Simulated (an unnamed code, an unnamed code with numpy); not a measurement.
Computed results, one entry a study.

```
Carriers in TiO2
1.0
     3.13599   -5.67937    0.00000
     3.13599    5.67937    0.00000
     0.00000    0.00000    3.82324
Ti O
4 8
Direct
  0.75000 0.25000 0.20985
  0.25000 0.25000 0.89033
  0.25000 0.75000 0.20985
  0.75000 0.75000 0.89033
  0.61534 0.88466 0.15454
  0.00000 0.00000 0.65732
  0.75000 0.25000 0.65268
  0.38466 0.11534 0.15454
  0.25000 0.75000 0.65268
  0.88466 0.61534 0.15454
  0.11534 0.38466 0.15454
  0.50000 0.50000 0.65732
# method: DFT PBEsol, scalar-relativistic, plane waves, PAW; PAW set soft_1
# program: the unnamed code and the unnamed code with numpy post-processing
# settings of one run: cutoff 600 eV, 4×4×6 k-mesh, fixed occupations, PAW set soft 1
# cost: 8 runs, 16 min in all on 4 threads of Arm Neoverse V1, shared host (the runs of this entry)
# notes: The program’s warnings: structure snapped to symmetry. At 300 K and 1e18 cm⁻³ the holes give a Lorenz number of 2.19e-8 V²/K², against 1.86e-8 for one parabolic band: non-parabolic or further bands raise it, and so does an edge that the interpolation resolves poorly, so the value is rough. Semilocal functionals usually give gaps that are too small, and light masses that are too light along with them.
# gap: 2.395 eV, indirect
# valence-band maximum: Z
# conduction-band minimum: U
# electron masses (mₑ): 1.67, 2.79, 5.17
# hole masses (mₑ): 0.982, 2.12, 2.97
# Seebeck coefficient at 300 K, n-type 1e19 cm⁻³ (x, y, z): -489, -452, -440 µV/K
# Seebeck coefficient at 300 K, p-type 1e19 cm⁻³ (x, y, z): 393, 410, 421 µV/K
```

[Launcher and loader lines and one remark on files are left out of these logs.]

[Logs are printed without paths, hosts, clocks, repeated set-up lines and the standing remarks that a program may print on its own settings, such as how far it seeks lower states.]

[Hosts, paths, dates, database ids (printed as entryN), source tags and the programs' standing remarks are cut or masked in the printed files.]
